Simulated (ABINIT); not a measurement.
# A GW chain in ABINIT: RbH (Fm-3m), part 3 of 3

Wanted: ground state, empty states, screening and self-energy for RbH (Fm-3m).

ABINIT 10.8.3; LDA and many-body steps on it, plane waves. Known limits of the many-body steps: not at the basis limit; no spin-orbit coupling.

So far. Step 4 (Empty states on the mesh, 4×4×4 mesh, 59 bands): On this mesh the gap is 2.536 eV. Step 5 (Screening, 4×4×4 mesh, 55 bands, screening to 106.1 eV): Local fields lower ε∞ by 13 %.

The database entry behind the starting cell differs from later determinations by our own check (0.1 to 0.3 % short, probably kX units), so it need not match the best structure at ambient conditions.

## Step 6: Self-energy, 4×4×4 mesh, 55 bands, screening to 106.1 eV

The self-energy is evaluated for the states that the input lists, and the levels follow from it, in one-shot runs by the linearised quasiparticle equation.

This step: G0W0 on LDA, plane waves, norm-conserving pseudopotentials.

The input, run.abi:

```
acell 3*1.0 Angstrom
rprim 
  0.000000000000 3.018500000000 3.018500000000
  3.018500000000 0.000000000000 3.018500000000
  3.018500000000 3.018500000000 0.000000000000
ntypat 2
znucl 37 1
natom 2
typat 1 2
xred 
  0.000000000000 0.000000000000 0.000000000000
  0.500000000000 0.500000000000 0.500000000000
pp_dirpath "pseudos"
pseudos "Rb.upf, H.upf"
ecut 31
ngkpt 4 4 4
nshiftk 1
shiftk 0 0 0
kptopt 1
chksymbreak 0
istwfk *1
occopt 1
irdwfk 1
optdriver 4
nband 55
gwcalctyp 0
ecutsigx 31
symsigma 1
nkptgw 2
kptgw 
  0.5000000000 0.0000000000 0.0000000000
  0.0000000000 0.0000000000 0.0000000000
bdgw 
  3 8
  2 9
ecuteps 3.9
irdscr 1
ppmodel 1
indata_prefix "in"
outdata_prefix "out"
tmpdata_prefix "tmp"
```

The run is started by

```
> OMP_NUM_THREADS=1 mpirun -n 4 abinit run.abi > log
```

Numbers of over 12 decimals in the logs are rounded to 6 here.

Log:

```text
.Version 10.8.3 of ABINIT. v10.8.2 released Aug 2026.

 Symmetries : space group Fm -3 m (#225); Bravais cF (face-center cubic)
[... echo of the input left out ...]
== DATASET  1 ==================================================================
-   mpi_nproc: 4, omp_nthreads: 1 (-1 if OMP is not activated)

--- !DatasetInfo
iteration_state: {dtset: 1, }
dimensions: {natom: 2, nkpt: 8, mband: 55, nsppol: 1, nspinor: 1, nspden: 1, mpw: 3119, }
cutoff_energies: {ecut:  31.0, pawecutdg:  -1.0, }
electrons: {nelect:   1.00000000E+01, charge:   0.00000000E+00, occopt:   1.00000000E+00, tsmear:   1.00000000E-02, }

 SIGMA: Calculation of the GW corrections

 Based on a program developped by R.W. Godby, V. Olevano, G. Onida, and L. Reining.
 Incorporated in ABINIT by V. Olevano, G.-M. Rignanese, and M. Torrent.
.Using double precision arithmetic ; gwpc =  8

[... cell and pseudopotentials left out ...]
--------------------------------------------------------------------------------

 ==== K-mesh for the wavefunctions ====
 Number of points in the irreducible wedge :     8
[... list of points left out ...]
 Together with 48 symmetry operations and time-reversal symmetry
 yields    64 points in the full Brillouin Zone.

 ==== Q-mesh for screening function ====
 Number of points in the irreducible wedge :     8
[... list of points left out ...]
 Together with 48 symmetry operations and time-reversal symmetry
 yields    64 points in the full Brillouin Zone.

 vcoul_init : cutoff-mode = AUXILIARY_FUNCTION
 q-points for optical limit:   1
     1)      0.000010    0.000020    0.000030
 setmesh: FFT mesh size selected  =    45x   45x   45
          total number of points  =        91125

 Number of electrons calculated from density =   10.0000; Expected =   10.0000
 average of density, n =  0.026940
 r_s =    2.0694
 omega_plasma =   15.8327 [eV]

 === KS Band Gaps ===
  >>>> For spin  1
   Minimum direct gap =   2.5356 [eV], located at k-point      :   0.5000  0.0000  0.0000
   Fundamental gap    =   2.5356 [eV], Top of valence bands at :   0.5000  0.0000  0.0000
                                       Bottom of conduction at :   0.5000  0.0000  0.0000
 SIGMA fundamental parameters:
 PLASMON POLE MODEL  1
 number of plane-waves for SigmaX                 3119
 number of plane-waves for SigmaC and W            137
 number of plane-waves for wavefunctions          3119
 number of bands                                    55
 number of independent spin polarizations            1
 number of spinorial components                      1
 number of k-points in IBZ                           8
 number of q-points in IBZ                           8
 number of symmetry operations                      48
 number of k-points in BZ                           64
 number of q-points in BZ                           64
 number of frequencies for dSigma/dE                 9
 frequency step for dSigma/dE [eV]                0.25
 number of omega for Sigma on real axis              0
 max omega for Sigma on real axis  [eV]           0.00
 zcut for avoiding poles [eV]                     0.10

 EPSILON^-1 parameters (SCR file):
 dimension of the eps^-1 matrix on file            137
 dimension of the eps^-1 matrix used               137
 number of plane-waves for wavefunctions          3119
 number of bands                                    55
 number of q-points in IBZ                           8
 number of frequencies                               2
 number of real frequencies                          1
 number of imag frequencies                          1

 matrix elements of self-energy operator (all in [eV])

 Perturbative Calculation

--- !SelfEnergy_ee
iteration_state: {dtset: 1, }
kpoint     : [   0.500,    0.000,    0.000, ]
spin       : 1
KS_gap     :    2.536
QP_gap     :    5.010
Delta_QP_KS:    2.474
data: !SigmaeeData |
     Band     E0 <VxcDFT>   SigX SigC(E0)      Z dSigC/dE  Sig(E)    E-E0       E
        3 -10.629 -15.147 -20.890   3.067   0.778  -0.285 -17.229  -2.082 -12.711
        4 -10.629 -15.147 -20.890   3.067   0.778  -0.285 -17.229  -2.082 -12.711
        5  -0.550 -10.050 -13.445   1.538   0.782  -0.278 -11.502  -1.452  -2.002
        6   1.985  -6.866  -2.799  -2.844   0.836  -0.196  -5.844   1.022   3.007
        7   5.472  -8.410  -3.519  -3.078   0.827  -0.209  -6.910   1.500   6.972
        8   5.472  -8.410  -3.519  -3.078   0.827  -0.209  -6.910   1.500   6.972

--- !SelfEnergy_ee
iteration_state: {dtset: 1, }
kpoint     : [   0.000,    0.000,    0.000, ]
spin       : 1
KS_gap     :    8.543
QP_gap     :   10.961
Delta_QP_KS:    2.418
data: !SigmaeeData |
     Band     E0 <VxcDFT>   SigX SigC(E0)      Z dSigC/dE  Sig(E)    E-E0       E
        2 -10.571 -15.220 -20.959   3.068   0.779  -0.283 -17.301  -2.081 -12.652
        3 -10.571 -15.220 -20.959   3.068   0.779  -0.283 -17.301  -2.081 -12.652
        4 -10.571 -15.220 -20.959   3.068   0.779  -0.283 -17.301  -2.081 -12.652
        5  -2.552  -8.347 -12.018   1.781   0.774  -0.291  -9.810  -1.463  -4.015
        6   5.991  -9.057  -4.545  -3.304   0.790  -0.265  -8.102   0.955   6.946
        7   6.044  -8.470  -3.307  -3.237   0.822  -0.216  -6.886   1.584   7.628
        8   6.044  -8.470  -3.307  -3.237   0.822  -0.216  -6.886   1.584   7.628
        9   6.044  -8.470  -3.307  -3.237   0.822  -0.216  -6.886   1.584   7.628

== END DATASET(S) ==============================================================
================================================================================

 -outvars: echo values of variables after computation  --------
           etotal      0.0000000000E+00
            nband          55
             nkpt           8
          spgroup         225
 [... the other variables as echoed above ...]

 Calculation completed.
```

Elapsed: 5 s, on 4 MPI ranks of Arm Neoverse V1, shared host; peak memory 0.47 GiB.

This step gave:

```
G0W0 gap on the points computed              : 5.009 eV
starting gap on the mesh                     : 2.536 eV
k of the valence top                         : 0.5, 0, 0
k of the conduction bottom                   : 0.5, 0, 0
Z at the valence top                         : 0.782
Z at the conduction bottom                   : 0.836
least direct G0W0 gap on the computed points : 5.009 eV
```

The gap on the mesh goes from 2.54 eV to 5.01 eV, a correction of +2.47 eV.

Limits: finite bands, cutoff and mesh; no spin-orbit coupling. v1 is the top filled band, c1 the lowest empty one. The levels before and after the correction (eV, zero at the valence-band top of each column):

```
           conduction bottom  valence top
Kohn-Sham               2.54         0.00
     G0W0               5.01         0.00
```

```
                     level  energy (eV)
Kohn-Sham  (0.5 0 0) v3-v2      -10.079
Kohn-Sham     (0.5 0 0) v1        0.000
Kohn-Sham     (0.5 0 0) c1        2.536
Kohn-Sham  (0.5 0 0) c2-c3        6.023
     G0W0  (0.5 0 0) v3-v2      -10.709
     G0W0     (0.5 0 0) v1        0.000
     G0W0     (0.5 0 0) c1        5.009
     G0W0  (0.5 0 0) c2-c3        8.974
```

## Step 7: Where the time went

Times are wall times on 4 MPI ranks of Arm Neoverse V1, shared host, good to a factor of about two.

```
                          step   time  share  memory (GiB)
                  ground state  7.3 s   17 %          0.32
bands along the symmetry lines   12 s   27 %          0.29
      empty states on the mesh   13 s   30 %          0.29
                     screening  6.6 s   15 %          0.53
                   self-energy    5 s   12 %          0.47
```

## Step 8: What came out

* LDA gap: 2.54 eV, direct
* G0W0 gap on the mesh: 5.01 eV
* GW settings: 4×4×4 mesh, 55 bands, screening to 106.1 eV, Godby-Needs plasmon pole
* known limits: not at the basis limit; no spin-orbit coupling

What this shows: G0W0 moves the gap on the mesh from 2.54 eV to 5.01 eV (+2.47 eV), with Z of 0.78 and 0.84 at the edges. Local fields lower the RPA ε∞ on this mesh from 3.32 to 2.90. Only 2 of the mesh's irreducible points were corrected, so a valley elsewhere could overtake. Bands and cutoff are finite, so the gap is not at the basis limit. The miss can reach some tenths of an eV and take either sign; the mesh is an error of its own. In the G0W0 run levels were corrected at 2 k points alone, so a gap called «on the mesh» is the least over those, and an edge elsewhere would be missed. The many-body steps are scalar-relativistic: spin-orbit coupling is not in them.

[Paths, hosts, dates, memory and timing lines, banners, echoed tables and standing remarks are left out of the program output.]

[Logs are printed without paths, hosts, clocks, repeated set-up lines and the standing remarks that a program may print on its own settings, such as how far it seeks lower states.]

[Runs of the session that timed out or met a known fault of the program may be left out.]

[Hosts, paths, dates, database ids (printed as entryN), source tags and the programs' standing remarks are cut or masked in the printed files.]

[G0W0 gaps are taken among the corrected bands and points alone; a level outside them can change the order at an edge.]

[Where the unnamed code stands beside ABINIT at settings called matched, ABINIT's density can come from a denser mesh and the files from another edition; pairs whose starting gaps differed by over 0.03 eV were left out, so agreement reads better than it is.]
